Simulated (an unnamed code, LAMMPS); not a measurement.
# Local environments in aqueous NH4+ and triflate, 1.9 mol of salt per kg of water on h-BN at 400 K (164 atoms)

The cell holds 164 atoms: 32 B, 33 N, 32 O, 1 S, 1 C, 3 F and 62 H. Its edges and angles: a = 10.000 Å, b = 8.660 Å, c = 18.565 Å, α = 90.0°, β = 90.0°, γ = 90.0°. It derives from BN (2 layer(s) of h-BN, 4 x 2 rectangular cells, a = 2.5 A). 29 H2O, 1 NH4+, 1 triflate placed at random, at 1.12 g/cm³, on a fixed slab of 2 layer(s) of h-BN, 4 x 2 rectangular cells, a = 2.5 Å, filling the gap to the slab's periodic image; overlaps pushed apart, then 10 ps at 420 K with MMFF94 bonds, angles, torsions, charges and radii (Halgren, J. Comput. Chem. 17, 490 (1996)) in harmonic and 12-6 forms; SPC/E water (Berendsen, Grigera and Straatsma, J. Phys. Chem. 91, 6269 (1987)); UFF radii (Rappe et al., J. Am. Chem. Soc. 114, 10024 (1992)) and scaled formal charges on the fixed solid. Snapshot after 20 ps at 400 K and fixed volume. Regions: solid, 64 atoms (32 B and 32 N); liquid, 100 atoms (32 O, 1 S, 1 C, 3 F, 1 N and 62 H).

Computed with the unnamed code: Kohn-Sham DFT, revPBE+D4, PAW (set soft_2), plane waves; cutoff 420 eV, Γ point, fixed occupations. Geometry: the geometry as built.

The whole cell was solved; only parts of it are printed.

The surroundings of C69, which bears the longest force, nearest first, numbered as they follow in the input and with coordinates relative to it.

```tsv
atom	x	y	z	distance (Å)	bonds	intrinsic-atomic-orbital charge (e)	Fx	Fy	Fz (eV/Å)
C69	0.00	0.00	0.00	0.00	4	0.60	2.81	0.35	0.53
F70	0.64	-1.19	0.10	1.36	1	-0.21	-1.33	0.83	-0.17
F71	0.55	0.66	-1.08	1.38	1	-0.26	-1.29	-0.68	0.21
F72	0.43	0.78	1.08	1.39	1	-0.26	-1.55	-0.96	-0.74
S66	-1.92	-0.22	-0.21	1.94	4	2.21	-1.32	0.38	0.13
O67	-2.33	-1.30	0.69	2.75	1	-0.83	0.63	0.66	0.52
O68	-2.54	1.07	0.11	2.76	1	-0.87	0.63	0.22	0.78
O65	-2.32	-0.53	-1.57	2.85	1	-0.86	0.92	-0.97	-0.93
H113	1.63	1.65	-2.11	3.13	1	0.40	1.31	0.13	-1.15
H127	-1.58	-2.20	1.87	3.29	1	0.36	1.25	-0.71	0.79
H134	-2.07	2.57	-0.64	3.36	1	0.35	0.85	1.41	-0.48
H94	2.78	-1.34	-1.39	3.38	1	0.38	1.04	0.22	0.96
H122	-1.73	-0.16	-3.03	3.49	1	0.37	0.62	0.01	-1.16
H95	3.48	-0.61	-0.10	3.54	1	0.37	-0.23	-0.87	-0.72
O126	-0.84	-2.72	2.29	3.65	2	-0.79	-0.58	0.58	0.33
O93	3.38	-1.48	-0.60	3.74	2	-0.82	-0.42	0.65	-0.27
O132	-1.50	3.39	-0.70	3.77	2	-0.80	-0.29	-0.23	-0.43
H140	0.10	3.73	0.55	3.77	1	0.38	0.55	1.12	0.51
H92	0.39	-1.50	-3.55	3.87	1	0.39	-0.59	-1.14	0.21
O120	-1.09	-0.15	-3.80	3.96	2	-0.79	-0.60	0.16	-0.97
H101	-3.17	2.26	1.06	4.03	1	0.37	-0.46	0.50	1.46
H139	0.41	-3.70	1.57	4.04	1	0.38	-0.32	-0.62	-0.75
O111	2.39	1.88	-2.71	4.07	2	-0.78	-0.29	-0.31	-0.04
O90	0.52	-2.46	-3.31	4.16	2	-0.78	0.00	0.64	-0.21
H130	-3.24	-2.59	0.45	4.17	1	0.37	-0.57	-1.28	0.26
H128	-0.78	-2.49	3.26	4.18	1	0.36	-0.30	-0.01	-0.75
H136	-1.99	-2.88	-2.38	4.23	1	0.39	-0.52	-0.71	-1.10
H112	2.64	1.08	-3.25	4.33	1	0.39	-1.03	0.27	0.84
H80	-2.35	-0.09	3.69	4.38	1	0.40	0.16	1.23	0.55
O138	0.82	4.31	0.93	4.48	2	-0.82	-0.22	-0.49	-0.06
H125	-3.99	2.02	-0.64	4.52	1	0.36	-0.75	1.09	-1.01
O138	0.82	-4.35	0.93	4.53	2	-0.82	-0.22	-0.49	-0.06
H91	-0.34	-2.96	-3.42	4.54	1	0.38	0.58	0.61	-0.03
H133	-1.76	3.92	-1.50	4.56	1	0.38	0.08	-0.96	0.73
H146	-3.87	-0.34	-2.47	4.60	1	0.38	-0.84	0.32	-0.98
H143	-4.58	0.05	0.61	4.62	1	0.37	-1.09	0.01	1.26
H79	-2.06	1.51	3.85	4.62	1	0.38	-0.19	-0.38	0.27
O84	2.96	-0.85	-3.46	4.63	2	-0.75	-0.28	-0.54	-0.99
H119	3.51	1.91	2.35	4.64	1	0.39	-0.18	1.43	0.40
```

The column of bonds counts only the pairs H-N within 1.27 Å, H-O within 1.21 Å, N-B within 1.82 Å, O-S within 1.88 Å, F-C within 1.62 Å, C-S within 2.21 Å; other neighbours, such as metal atoms beside each other in a compound, aren't counted, and periodic images can show an atom twice.

The surroundings of S66, the only S atom, nearest first, numbered as they follow in the input and with coordinates relative to it.

```tsv
atom	x	y	z	distance (Å)	bonds	intrinsic-atomic-orbital charge (e)	Fx	Fy	Fz (eV/Å)
S66	0.00	0.00	0.00	0.00	4	2.21	-1.32	0.38	0.13
O65	-0.40	-0.31	-1.36	1.45	1	-0.86	0.92	-0.97	-0.93
O67	-0.41	-1.07	0.89	1.46	1	-0.83	0.63	0.66	0.52
O68	-0.62	1.29	0.31	1.47	1	-0.87	0.63	0.22	0.78
C69	1.92	0.22	0.21	1.94	4	0.60	2.81	0.35	0.53
F70	2.56	-0.97	0.31	2.75	1	-0.21	-1.33	0.83	-0.17
F71	2.47	0.88	-0.88	2.77	1	-0.26	-1.29	-0.68	0.21
H130	-1.32	-2.37	0.66	2.79	1	0.37	-0.57	-1.28	0.26
H143	-2.66	0.27	0.82	2.79	1	0.37	-1.09	0.01	1.26
H134	-0.15	2.79	-0.44	2.83	1	0.35	0.85	1.41	-0.48
H122	0.19	0.06	-2.83	2.83	1	0.37	0.62	0.01	-1.16
F72	2.35	1.00	1.28	2.85	1	-0.26	-1.55	-0.96	-0.74
H127	0.34	-1.98	2.07	2.89	1	0.36	1.25	-0.71	0.79
H146	-1.95	-0.12	-2.26	2.99	1	0.38	-0.84	0.32	-0.98
H101	-1.25	2.48	1.27	3.06	1	0.37	-0.46	0.50	1.46
H125	-2.07	2.24	-0.44	3.09	1	0.36	-0.75	1.09	-1.01
H136	-0.07	-2.66	-2.17	3.43	1	0.39	-0.52	-0.71	-1.10
O132	0.42	3.61	-0.50	3.67	2	-0.80	-0.29	-0.23	-0.43
O126	1.08	-2.50	2.50	3.69	2	-0.79	-0.58	0.58	0.33
O120	0.83	0.07	-3.60	3.69	2	-0.79	-0.60	0.16	-0.97
O141	-3.41	0.49	1.44	3.73	2	-0.78	0.39	0.33	-0.70
O129	-1.92	-3.14	0.85	3.78	2	-0.78	0.28	0.33	0.28
H80	-0.43	0.14	3.90	3.92	1	0.40	0.16	1.23	0.55
O99	-1.50	3.02	2.08	3.96	2	-0.74	-0.42	-0.22	-0.30
O144	-2.53	-0.09	-3.08	3.98	2	-0.77	0.62	0.44	0.14
O123	-2.56	3.08	-0.67	4.06	2	-0.76	0.46	-0.93	-0.61
H142	-3.56	-0.28	2.07	4.12	1	0.36	0.50	-0.25	-0.66
H92	2.31	-1.28	-3.34	4.26	1	0.39	-0.59	-1.14	0.21
H128	1.14	-2.27	3.47	4.30	1	0.36	-0.30	-0.01	-0.75
H131	-1.37	-3.92	1.17	4.31	1	0.38	-0.58	0.80	-0.36
H133	0.15	4.14	-1.30	4.35	1	0.38	0.08	-0.96	0.73
H148	-2.97	-2.26	2.25	4.36	1	0.38	-0.26	0.04	0.42
H145	-2.62	0.86	-3.37	4.36	1	0.38	0.42	-0.56	0.45
H124	-2.46	3.26	-1.65	4.41	1	0.38	0.02	-0.64	1.09
H79	-0.14	1.74	4.06	4.42	1	0.38	-0.19	-0.38	0.27
O135	-0.05	-3.42	-2.82	4.43	2	-0.72	0.05	0.79	0.17
H113	3.55	1.87	-1.90	4.44	1	0.40	1.31	0.13	-1.15
H100	-2.49	2.94	2.23	4.45	1	0.38	0.79	0.15	-0.24
H121	0.32	0.07	-4.45	4.47	1	0.38	0.52	0.01	1.42
H140	2.02	3.95	0.75	4.50	1	0.38	0.55	1.12	0.51
H91	1.58	-2.73	-3.22	4.51	1	0.38	0.58	0.61	-0.03
O90	2.44	-2.24	-3.10	4.54	2	-0.78	0.00	0.64	-0.21
H139	2.33	-3.48	1.78	4.55	1	0.38	-0.32	-0.62	-0.75
H95	-4.60	-0.39	0.10	4.62	1	0.37	-0.23	-0.87	-0.72
O78	-0.41	0.90	4.54	4.65	2	-0.70	0.07	-0.79	-0.86
H133	0.15	-4.52	-1.30	4.70	1	0.38	0.08	-0.96	0.73
```

The column of bonds counts only the pairs H-N within 1.27 Å, H-O within 1.21 Å, N-B within 1.82 Å, O-S within 1.88 Å, F-C within 1.62 Å, C-S within 2.21 Å; other neighbours, such as metal atoms beside each other in a compound, aren't counted, and periodic images can show an atom twice.

A closer look about H103, picked at random: 46 atoms, nearest first, numbered in the order of the input, with positions taken from that point.

```tsv
atom	x	y	z	distance (Å)	bonds	intrinsic-atomic-orbital charge (e)	Fx	Fy	Fz (eV/Å)
H103	0.00	0.00	0.00	0.00	1	0.38	-0.63	0.74	0.28
O102	-0.71	0.70	0.04	1.00	2	-0.81	0.54	-0.56	-0.04
H104	-1.60	0.27	0.16	1.63	1	0.37	0.42	-0.42	-0.01
O105	1.71	-0.79	-0.07	1.89	2	-0.76	0.02	-0.01	-0.55
H106	1.62	-1.03	-1.04	2.18	1	0.37	0.77	0.11	1.36
H151	1.43	1.95	0.32	2.44	1	0.40	1.32	0.02	-0.56
H119	0.28	1.00	-2.42	2.63	1	0.39	-0.18	1.43	0.40
H107	2.67	-0.59	0.13	2.74	1	0.38	-0.99	-0.17	-0.62
H98	-1.93	1.98	0.00	2.76	1	0.39	-0.43	1.19	-0.21
H118	-0.13	2.35	-1.59	2.84	1	0.39	0.60	-1.04	-1.06
O81	-3.04	-0.44	0.48	3.11	2	-0.75	0.31	-0.82	0.36
O117	0.40	1.99	-2.36	3.11	2	-0.76	-0.17	-0.59	0.33
H154	-1.05	-2.98	-0.27	3.17	1	0.38	0.06	-1.41	-0.68
H82	-2.79	-1.36	0.77	3.20	1	0.38	-0.96	1.13	-0.58
H152	2.78	1.55	-0.52	3.22	1	0.38	-1.14	0.79	0.82
O150	2.34	2.26	0.03	3.26	2	-0.73	-0.51	-0.94	0.10
B31	0.16	0.48	3.32	3.36	3	0.39	-0.10	0.14	-0.03
N30	0.16	-0.96	3.32	3.46	3	-0.39	-0.01	-0.15	0.06
H142	1.29	-1.41	-2.91	3.48	1	0.36	0.50	-0.25	-0.66
N32	-1.09	1.21	3.32	3.69	3	-0.39	-0.02	-0.11	0.17
O96	-2.35	2.86	-0.18	3.71	2	-0.75	-0.28	-0.73	0.25
H149	0.61	-3.27	-1.71	3.74	1	0.39	0.37	-0.07	-0.15
O147	1.45	-2.83	-2.02	3.76	2	-0.75	-0.02	-0.42	-0.27
N8	1.41	1.21	3.32	3.80	3	-0.39	0.01	-0.11	0.03
O141	1.44	-0.65	-3.54	3.87	2	-0.78	0.39	0.33	-0.70
B29	-1.09	-1.68	3.32	3.88	3	0.38	0.01	0.24	0.17
O153	-0.90	-3.77	-0.86	3.97	2	-0.78	0.36	1.41	0.55
B5	1.41	-1.68	3.32	3.98	3	0.40	-0.02	0.11	-0.03
H83	-4.00	-0.43	0.20	4.02	1	0.37	0.68	-0.31	0.24
H100	2.36	1.81	-2.75	4.05	1	0.38	0.79	0.15	-0.24
B23	-2.34	0.48	3.32	4.09	3	0.40	0.00	0.22	-0.08
N22	-2.34	-0.96	3.32	4.17	3	-0.39	0.07	-0.30	0.20
B7	2.66	0.48	3.32	4.28	3	0.39	-0.01	0.13	0.04
H97	-3.28	2.72	-0.53	4.29	1	0.38	0.51	-0.30	-0.02
H155	-1.36	4.09	-0.47	4.34	1	0.37	-0.10	0.34	-0.15
H110	2.84	-3.26	-0.45	4.35	1	0.38	0.22	-1.24	0.61
N6	2.66	-0.96	3.32	4.36	3	-0.40	0.03	-0.09	0.04
B25	-1.09	2.65	3.32	4.38	3	0.39	-0.05	0.02	0.02
O78	4.44	-0.23	-0.43	4.47	2	-0.70	0.07	-0.79	-0.86
B1	1.41	2.65	3.32	4.47	3	0.38	0.05	0.13	0.08
F72	-2.81	-0.13	-3.69	4.64	1	-0.26	-1.55	-0.96	-0.74
H80	4.42	-1.00	-1.08	4.66	1	0.40	0.16	1.23	0.55
N28	-1.09	-3.12	3.32	4.69	3	-0.40	-0.04	-0.13	-0.05
N26	0.16	3.37	3.32	4.73	3	-0.40	0.02	-0.11	0.00
H148	1.88	-3.39	-2.72	4.74	1	0.38	-0.26	0.04	0.42
N4	1.41	-3.12	3.32	4.77	3	-0.40	-0.03	-0.14	0.09
```

The column of bonds counts only the pairs H-N within 1.27 Å, H-O within 1.21 Å, N-B within 1.82 Å, O-S within 1.88 Å, F-C within 1.62 Å, C-S within 2.21 Å; other neighbours, such as metal atoms beside each other in a compound, aren't counted, and periodic images can show an atom twice.

Neighbours are counted within 1.27 Å (H-N), 1.21 Å (H-O), 1.82 Å (N-B), 1.88 Å (O-S), 1.62 Å (F-C), 2.21 Å (C-S).

Length of the force by element and coordination:

```tsv
element	coordination	atoms	mean length of the force (eV/Å)	spread	least	most
B	all	32	0.176	0.061	0.0619	0.320
C	all	1	2.88	0	2.88	2.88
F	all	3	1.67	0.214	1.47	1.97
H	all	62	1.19	0.359	0.387	1.75
N	all	33	0.206	0.281	0.0952	1.77
N	3	32	0.157	0.05	0.0952	0.367
N	4	1	1.77	0	1.77	1.77
O	all	32	0.849	0.289	0.426	1.63
O	1	3	1.23	0.281	1.02	1.63
O	2	29	0.809	0.260	0.426	1.55
S	all	1	1.38	0	1.38	1.38
```

Intrinsic-atomic-orbital charges by element and coordination:

```tsv
element	coordination	atoms	mean charge (e)	spread	least	most
B	all	32	0.391	0.007	0.374	0.402
C	all	1	0.597	0	0.597	0.597
F	all	3	-0.241	0.0206	-0.256	-0.212
H	all	62	0.377	0.0134	0.334	0.403
N	all	33	-0.399	0.0368	-0.607	-0.388
N	3	32	-0.393	0.0019	-0.397	-0.388
N	4	1	-0.607	0	-0.607	-0.607
O	all	32	-0.775	0.0395	-0.868	-0.702
O	1	3	-0.855	0.0142	-0.868	-0.835
O	2	29	-0.766	0.0313	-0.824	-0.702
S	all	1	2.21	0	2.21	2.21
```

The force components of 0.54 eV/Å r.m.s. hold both thermal displacement and the mismatch between the potential that made the cell and DFT, above all in bond lengths inside molecules. The network of contacts between molecules at the start is that of the classical potential that made the cell, and needn't be the one that DFT or experiment would give. Only the Γ point is sampled, in a cell whose shortest periodic width is 9 Å.

Measured cost: 17 s on 4 threads of Intel Xeon 6975P-C (Granite Rapids), shared host (unnamed code, SCF and DOS, revPBE+D4, B32H62CSN33O32F3, 164 atoms, k-mesh 1×1×1, cutoff 420 eV).

[Logs are printed without paths, hosts, clocks, repeated set-up lines and the standing remarks that a program may print on its own settings, such as how far it seeks lower states.]

[Hosts, paths, dates, database ids (printed as entryN), source tags and the programs' standing remarks are cut or masked in the printed files.]

[The MMFF94 radii named for the starting cell were scaled by 0.96; in molecules described by MMFF94, hydrogen bound to N, O or S took a small fixed 12-6 site in their place.]
